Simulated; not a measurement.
## From LDA to G0W0: CrPbO4 (Crocoite)

Aim: the quasiparticle gap of CrPbO4 (Crocoite), starting from LDA.

Program: an electronic-structure code. Level of theory: LDA, then G0W0 on it, plane waves, PAW. Results are calculated unless marked as measured.

**The experiments to reproduce.**

- Gap 2.3 eV: direct optical gap from absorption edge; optical absorption; bulk crystal (20 micrometre platelet cleaved from natural crystal, 0.06 % Fe) (“Tuning the band gap of PbCrO4 through high-pressure: Evidence of wide-to-narrow semiconductor transitions”, 2014, arxiv:1402.2139).

## 1. The structure

The structure is monoclinic, space group P2_1/c (No. 14). The conventional cell has a = 6.790 Å, b = 7.430 Å, c = 8.718 Å, α = 90.00°, β = 127.10°, γ = 90.00°. Cr has 4 O at 1.63 to 1.66 Å nearest. Nearest to Pb lie 6 O at 2.46 to 2.73 Å. O has 1 Cr at 1.66 Å and 2 Pb at 2.46 to 2.54 Å nearest. Nearest to O lie 1 Cr at 1.64 Å and 1 Pb at 2.47 Å. Nearest to O lie 1 Cr at 1.64 Å and 1 Pb at 2.53 Å. O has 1 Cr at 1.63 Å and 2 Pb at 2.56 to 2.73 Å nearest. Farther neighbours and most contacts between anions are not listed.

Geometry: measured cell, ions relaxed with LDA. The runs that relaxed it are not among those shown. Spin-orbit coupling is left out unless a step names it. The default PAW set here is soft_2. Its files were made with PBE.

## 2. Bands along the symmetry lines

Levels along a band path and on the mesh show where this functional puts the band edges.

This step: DFT, LDA, plane waves, PAW.

Contents of input.yaml:

```yaml
crystal:
  lattice:
    - [6.79, 0.0, 0.0]
    - [0.0, 7.43, 0.0]
    - [-5.2586571924, 0.0, 6.9533725059]
  atoms:
    - { symbol: Cr, position: [0.6827455781, 0.1648256637, 0.7987421291] }
    - { symbol: Cr, position: [0.3172544219, 0.6648256637, 0.7012578709] }
    - { symbol: Cr, position: [0.3172544219, 0.8351743363, 0.2012578709] }
    - { symbol: Cr, position: [0.6827455781, 0.3351743363, 0.2987421291] }
    - { symbol: Pb, position: [0.1871410961, 0.1341125341, 0.7842370291] }
    - { symbol: Pb, position: [0.8128589039, 0.6341125341, 0.7157629709] }
    - { symbol: Pb, position: [0.8128589039, 0.8658874659, 0.2157629709] }
    - { symbol: Pb, position: [0.1871410961, 0.3658874659, 0.2842370291] }
    - { symbol: O, position: [0.6494316439, 0.0945511798, 0.9623487129] }
    - { symbol: O, position: [0.3505683561, 0.5945511798, 0.5376512871] }
    - { symbol: O, position: [0.3505683561, 0.9054488202, 0.0376512871] }
    - { symbol: O, position: [0.6494316439, 0.4054488202, 0.4623487129] }
    - { symbol: O, position: [0.8549356126, 0.3467126587, 0.8754310506] }
    - { symbol: O, position: [0.1450643874, 0.8467126587, 0.6245689494] }
    - { symbol: O, position: [0.1450643874, 0.6532873413, 0.1245689494] }
    - { symbol: O, position: [0.8549356126, 0.1532873413, 0.3754310506] }
    - { symbol: O, position: [0.1828208078, 0.5129152685, 0.7454805302] }
    - { symbol: O, position: [0.8171791922, 1.0129152685, 0.7545194698] }
    - { symbol: O, position: [0.8171791922, 0.4870847315, 0.2545194698] }
    - { symbol: O, position: [0.1828208078, -0.0129152685, 0.2454805302] }
    - { symbol: O, position: [0.4038137271, 0.2105375638, 0.6106746281] }
    - { symbol: O, position: [0.5961862729, 0.7105375638, 0.8893253719] }
    - { symbol: O, position: [0.5961862729, 0.7894624362, 0.3893253719] }
    - { symbol: O, position: [0.4038137271, 0.2894624362, 0.1106746281] }
kpoints:
  mp_grid: { grid: [4, 4, 4] }
  band_path:
    path:
      - [0.0, 0.0, 0.0]
      - [0.0, 0.5, 0.0]
      - [0.0, 0.5, 0.5]
      - [0.0, 0.0, 0.5]
      - [0.0, 0.0, 0.0]
      - [-0.5, 0.0, 0.5]
      - [-0.5, 0.5, 0.5]
      - [0.0, 0.5, 0.0]
      - [-0.5, 0.5, 0.0]
      - [-0.5, 0.0, 0.0]
      - [0.0, 0.0, 0.0]
    npoints: 10
hamiltonian:
  xc: lda
scf:
  occupations: { method: fermi_dirac, width: 0.02 }
  n_extra_bands: 12
output:
  eigenvalues: true
```

Command:

```bash
> dft run input.yaml --threads 16 --pin off --max-ram 82944MiB --backend cuda --events-out ev --progress --plain --runs-dir out --devices 1 --max-vram 78GiB
```

Numbers of over 12 decimals in the logs are rounded to 6 here.

The log of the run:

```text
scf.n_extra_bands = 12 over 104 filled bands (N_el = 208.0): the run solves 116 bands
GPUs: using 1 of 1 available (devices: 1).
Engine: dft, aarch64-unknown-linux-gnu
Pseudopotentials: kind: paw
Pseudopotential: Cr, paw, valence charge 14, recommended cutoff 420 eV (normal), Cr.paw
Pseudopotential: Pb, paw, valence charge 14, recommended cutoff 420 eV (normal), Pb.paw
Pseudopotential: O, paw, valence charge 6, recommended cutoff 420 eV (normal), O.paw
Functional definition: SPW92
  exchange = slater_x
  correlation = pw_c
device memory: the entry about to start is reckoned to put 10.5 GiB on a device that reports 165.2 GiB free (of which the cap on the GPU budget leaves the run 78.0 GiB)
GPU FFT provider: cuFFT
GPU libraries: cuBLAS 13.8.1, cuFFT 12.4.0, cuSOLVER 12.3.2
GPU matrix products: emulated (plane waves: as basis.precision tells), large ones in fixed point in workspaces of 1.00 GiB
Crystal: 24 atoms, lattice volume = 350.796 Å³
Basis set: ecut = 420 eV, 6843 PW (Γ)
Bands: 116, of which v1, the nominal top of the filled ones, is band 104 counted from 1 (103 counted from 0)
Symmetry: 4 space group operations
Space group: P21/c (ITA 14), of the structure as read, at distance tolerance 7.1e-5 Å
k-points: 30 of 64
Non-local potential: Cr, projectors of the file, l = 0: 3, l = 1: 2, l = 2: 3, l = 3: 1
Non-local potential: Pb, projectors of the file, l = 0: 2, l = 1: 2, l = 2: 2, l = 3: 2
Non-local potential: O, projectors of the file, l = 0: 2, l = 1: 2, l = 2: 1
PAW form: soft (Blöchl's): semilocal exchange-correlation on the pseudo side does not see the compensation charge
PAW frozen core: Cr, regenerated for the run's functional, and the local potential with it (the file was generated under x = pbe(κ = 0.804, μ = 0.219515), c = pbe(β = 0.066725))
PAW frozen core: Pb, regenerated for the run's functional, and the local potential with it (the file was generated under x = pbe(κ = 0.804, μ = 0.219515), c = pbe(β = 0.066725))
PAW frozen core: O, regenerated for the run's functional, and the local potential with it (the file was generated under x = pbe(κ = 0.804, μ = 0.219515), c = pbe(β = 0.066725))
PAW one-centre angular grid: Cr, 590 points (default); XC on 64 Gauss nodes
PAW one-centre angular grid: Pb, 590 points (default); XC on 64 Gauss nodes
PAW one-centre angular grid: O, 110 points (default); XC on 64 Gauss nodes
Initial density: superposition of atomic densities (neutral atoms: chi_scale 0, normalization atom), corrected by the library's trained network
Initial wavefunctions: pseudopotential atomic-orbital guess
GPU buffer pool allocated for 144000 grid points (all kernels)
GPU transforms: local potential and band sums: pruned to the plane-wave sphere, on 45×50×60
Functional: x = slater, c = lda
SCF iter   1: F=—  HF=-68584.933210 eV  |F-HF|=—  |Δ(HF+E_count)|=         —  Δρ=1.99e-2  dr2=1.38e0  ethr=1.77e-3  ⟨swp⟩=6.1  Hψ=14519  notcnv=0
preconditioner: auto → Resta (q_TF=auto, 2.501 Å⁻¹)  ε∞=6.8  [insulator: Δε(μ)=1.606 eV  Ē_g=10.943 eV  σ=0.020 eV  W_gap=1.00  n_scr=90 (ndim 8)  ℏωp=26.3 eV  f_vac=0.081  D(μ)=0.00/eV (n_scr^D=0)  ε∞_Penn≈6.8]
SCF iter   2: F=—  HF=-68584.978212 eV  |F-HF|=—  |Δ(HF+E_count)|=   4.50e-2  Δρ=2.66e-2  dr2=2.57e0  ethr=6.63e-4  ⟨swp⟩=2.1  Hψ=5815  notcnv=0  defer=120
SCF iter   3: F=—  HF=-68584.713684 eV  |F-HF|=—  |Δ(HF+E_count)|=   2.65e-1  Δρ=4.97e-3  dr2=7.12e-2  ethr=6.63e-4  ⟨swp⟩=2.0  Hψ=5079  notcnv=0  defer=120
SCF iter   4: F=—  HF=-68584.698479 eV  |F-HF|=—  |Δ(HF+E_count)|=   1.52e-2  Δρ=1.40e-3  dr2=4.83e-3  ethr=3.42e-5  ⟨swp⟩=2.0  Hψ=5049  notcnv=0  defer=120
SCF iter   5: F=—  HF=-68584.699196 eV  |F-HF|=—  |Δ(HF+E_count)|=   7.17e-4  Δρ=9.82e-4  dr2=3.39e-3  ethr=2.32e-6  ⟨swp⟩=2.0  Hψ=5867  notcnv=0  defer=120
SCF iter   6: F=—  HF=-68584.699872 eV  |F-HF|=—  |Δ(HF+E_count)|=   6.76e-4  Δρ=2.29e-4  dr2=1.75e-4  ethr=1.63e-6  ⟨swp⟩=2.0  Hψ=4774  notcnv=0  defer=120
SCF iter   7: F=—  HF=-68584.695044 eV  |F-HF|=—  |Δ(HF+E_count)|=   4.83e-3  Δρ=1.19e-4  dr2=6.29e-5  ethr=8.41e-8  ⟨swp⟩=2.0  Hψ=4917  notcnv=0  defer=120
SCF iter   8: F=—  HF=-68584.696320 eV  |F-HF|=—  |Δ(HF+E_count)|=   1.28e-3  Δρ=9.07e-5  dr2=3.02e-5  ethr=3.02e-8  ⟨swp⟩=2.0  Hψ=4967  notcnv=0  defer=120
SCF iter   9: F=—  HF=-68584.696316 eV  |F-HF|=—  |Δ(HF+E_count)|=   3.31e-6  Δρ=2.93e-5  dr2=3.79e-6  ethr=1.45e-8  ⟨swp⟩=2.0  Hψ=4925  notcnv=0  defer=120
SCF iter  10: F=—  HF=-68584.696317 eV  |F-HF|=—  |Δ(HF+E_count)|=   1.57e-7  Δρ=1.15e-5  dr2=6.58e-7  ethr=1.82e-9  ⟨swp⟩=2.0  Hψ=4825  notcnv=0  defer=120
SCF iter  11: F=—  HF=-68584.696317 eV  |F-HF|=—  |Δ(HF+E_count)|=   1.61e-7  Δρ=1.67e-5  dr2=9.97e-7  ethr=3.16e-10  ⟨swp⟩=2.1  Hψ=5723  notcnv=0  defer=120
SCF iter  12: F=-68584.696317 eV  HF=-68584.696317 eV  |F-HF|=5.46e-9  |Δ(HF+E_count)|=   1.38e-7  Δρ=2.34e-6  dr2=2.66e-8  ethr=4.81e-11  ⟨swp⟩=6.0  Hψ=11180  notcnv=0
SCF 1 converged in 12 iterations: F = -68584.696317 eV  dr2 = 2.66e-8
  greatest PAW one-centre occupation: 1.001 electrons in one spin orbital (limit 2), on the Cr atom at site 3 (counted from 0), in its partial waves of l = 0
concurrent solve slots: 15 of 16 are kept, ahead of what memory takes: no pass of the eigensolver takes more rounds on 15
device memory: the entry about to start is reckoned to put 14.5 GiB on a device that reports 165.0 GiB free (of which the cap on the GPU budget leaves the run 78.0 GiB)
NSCF: frozen V_eff on 101 k-points
SCF converged after 12 iterations
Free energy (F): -68584.696317 eV
Harris-Foulkes:  -68584.696317 eV  (|F-HF|=5.46e-9)
Internal energy: -68584.696317 eV  (E = F + TS)
E sigma→0 (E₀):  -68584.696317 eV
Fermi energy:    6.447473 eV
--- Per-component energies (eV) ---
  E_band       = -1888.016336
  E_kinetic    = 5269.496786
  E_local      = -19552.720678  (includes V_loc(G=0)·N_el)
  E_nonlocal   = 2540.096775
  E_hartree    = 7712.282294
  E_xc         = -2577.521486
  E_vxc        = -2718.505301  (∫ρ·V_xc dr)
  E_paw        = -47299.552121  (= ΣΔE_a)
  E_vpaw       = -2850.994007  (= ΣTr[D̂ρ^β])
  E_aug_tail   = 0.041008  (compensation charges beyond the density's cutoff)
  E_ewald      = -14679.519283
  E_core_change = 2.700388  (= ΣΔE_core)
  E_smearing   = -0.000000  (= −TS)
  E_closure    = -0.000000  (closes the sum)
  Σ components = -68584.696317   (vs F -68584.696317, Δ=0.00e0)
--- Band table (eV; the first three rows and the last of 30) ---
  k-point 0: bands = [... 100 lower, 4.8974, 5.0756, 5.0991, 5.1201, 7.8350, 7.8655, 8.0853, 8.2226, ... 8 higher]
  k-point 1: bands = [... 100 lower, 4.7577, 4.8909, 5.0525, 5.0617, 7.9001, 7.9128, 8.1053, 8.1661, ... 8 higher]
  k-point 2: bands = [... 100 lower, 4.8076, 4.8076, 4.9606, 4.9606, 7.9427, 7.9427, 8.1630, 8.1630, ... 8 higher]
  k-point 29: bands = [... 100 lower, 4.8538, 4.8538, 5.4056, 5.4056, 7.7205, 7.7205, 7.7701, 7.7701, ... 8 higher]
```

Elapsed: 6.3 s, on 1 × NVIDIA GB200 (shared by 2 runs) with 16 threads of Arm Neoverse V2, shared host; peak memory 1.2 GiB.

Numbers from this step:

| Property | Result |
| --- | --- |
| filled bands | 104 |
| gap | 1.750 eV |
| valence top at | k = (-0.500, 0.000, 0.250) |
| conduction bottom at | Y_2 |
| least direct gap | 1.834 eV |

Over mesh and path the gap is 1.750 eV, from k = (-0.500, 0.000, 0.250) to k = (-0.500, 0.000, 0.000). The least direct gap found is 1.834 eV, at k = (-0.500, 0.000, 0.250).

The electronic bands at the labelled points (eV, zero at the top of the highest nominally filled band):

| point | band 101 | band 102 | band 103 | band 104 | band 105 | band 106 | band 107 | band 108 |
| --- | --- | --- | --- | --- | --- | --- | --- | --- |
| Γ | -0.67 | -0.49 | -0.47 | -0.44 | 2.27 | 2.30 | 2.52 | 2.66 |
| halfway | -0.71 | -0.56 | -0.47 | -0.40 | 2.30 | 2.35 | 2.51 | 2.55 |
| Z | -0.66 | -0.66 | -0.45 | -0.45 | 2.39 | 2.39 | 2.46 | 2.46 |
| halfway | -0.70 | -0.70 | -0.55 | -0.55 | 2.42 | 2.42 | 2.46 | 2.46 |
| D | -0.66 | -0.66 | -0.62 | -0.62 | 2.42 | 2.42 | 2.52 | 2.52 |
| halfway | -0.76 | -0.76 | -0.57 | -0.57 | 2.40 | 2.40 | 2.58 | 2.58 |
| B | -0.76 | -0.76 | -0.60 | -0.60 | 2.38 | 2.38 | 2.60 | 2.60 |
| halfway | -0.81 | -0.67 | -0.51 | -0.50 | 2.34 | 2.35 | 2.54 | 2.60 |
| Γ | -0.67 | -0.49 | -0.47 | -0.44 | 2.27 | 2.30 | 2.52 | 2.66 |
| halfway | -0.65 | -0.54 | -0.35 | -0.17 | 2.14 | 2.31 | 2.41 | 2.49 |
| A | -0.59 | -0.59 | -0.05 | -0.05 | 2.02 | 2.02 | 2.34 | 2.34 |
| halfway | -0.63 | -0.63 | -0.10 | -0.10 | 2.06 | 2.06 | 2.30 | 2.30 |
| E | -0.71 | -0.71 | -0.16 | -0.16 | 2.16 | 2.16 | 2.21 | 2.21 |
| halfway | -0.70 | -0.70 | -0.31 | -0.31 | 2.30 | 2.30 | 2.40 | 2.40 |
| Z | -0.66 | -0.66 | -0.45 | -0.45 | 2.39 | 2.39 | 2.46 | 2.46 |
| halfway | -0.61 | -0.61 | -0.40 | -0.40 | 2.28 | 2.28 | 2.46 | 2.46 |
| C2 | -0.53 | -0.53 | -0.29 | -0.29 | 2.02 | 2.02 | 2.34 | 2.34 |
| halfway | -0.60 | -0.60 | -0.28 | -0.17 | 1.84 | 2.16 | 2.29 | 2.33 |
| Y2 | -0.75 | -0.63 | -0.25 | -0.10 | 1.75 | 2.22 | 2.27 | 2.27 |
| halfway | -0.74 | -0.55 | -0.38 | -0.31 | 2.11 | 2.32 | 2.36 | 2.46 |
| Γ | -0.67 | -0.49 | -0.47 | -0.44 | 2.27 | 2.30 | 2.52 | 2.66 |

(Part 1 of 2 ends here.)

[Paths, hosts, dates, memory and timing lines, banners, echoed tables and standing remarks are left out of the program output.]

[Logs are printed without paths, hosts, clocks, repeated set-up lines and the standing remarks that a program may print on its own settings, such as how far it seeks lower states.]

[Runs of the session that timed out or met a known fault of the program may be left out.]

[Cells called generated may have been cut or substituted from an entry of the Crystallography Open Database or the Materials Project.]

[Hosts, paths, dates, database ids (printed as entryN), source tags and the programs' standing remarks are cut or masked in the printed files.]

[Where an RPA ε∞ is given, it is that of the G0W0 mesh and is not shown converged in it. Names of k-points follow the symmetry that the program found, which can be lower than the space group named. Band edges on a path are those of the sampled points; other points can move an edge, and change direct to indirect where valleys lie close.]

[Hybrid gaps are those of their k-mesh and are not shown converged in it.]
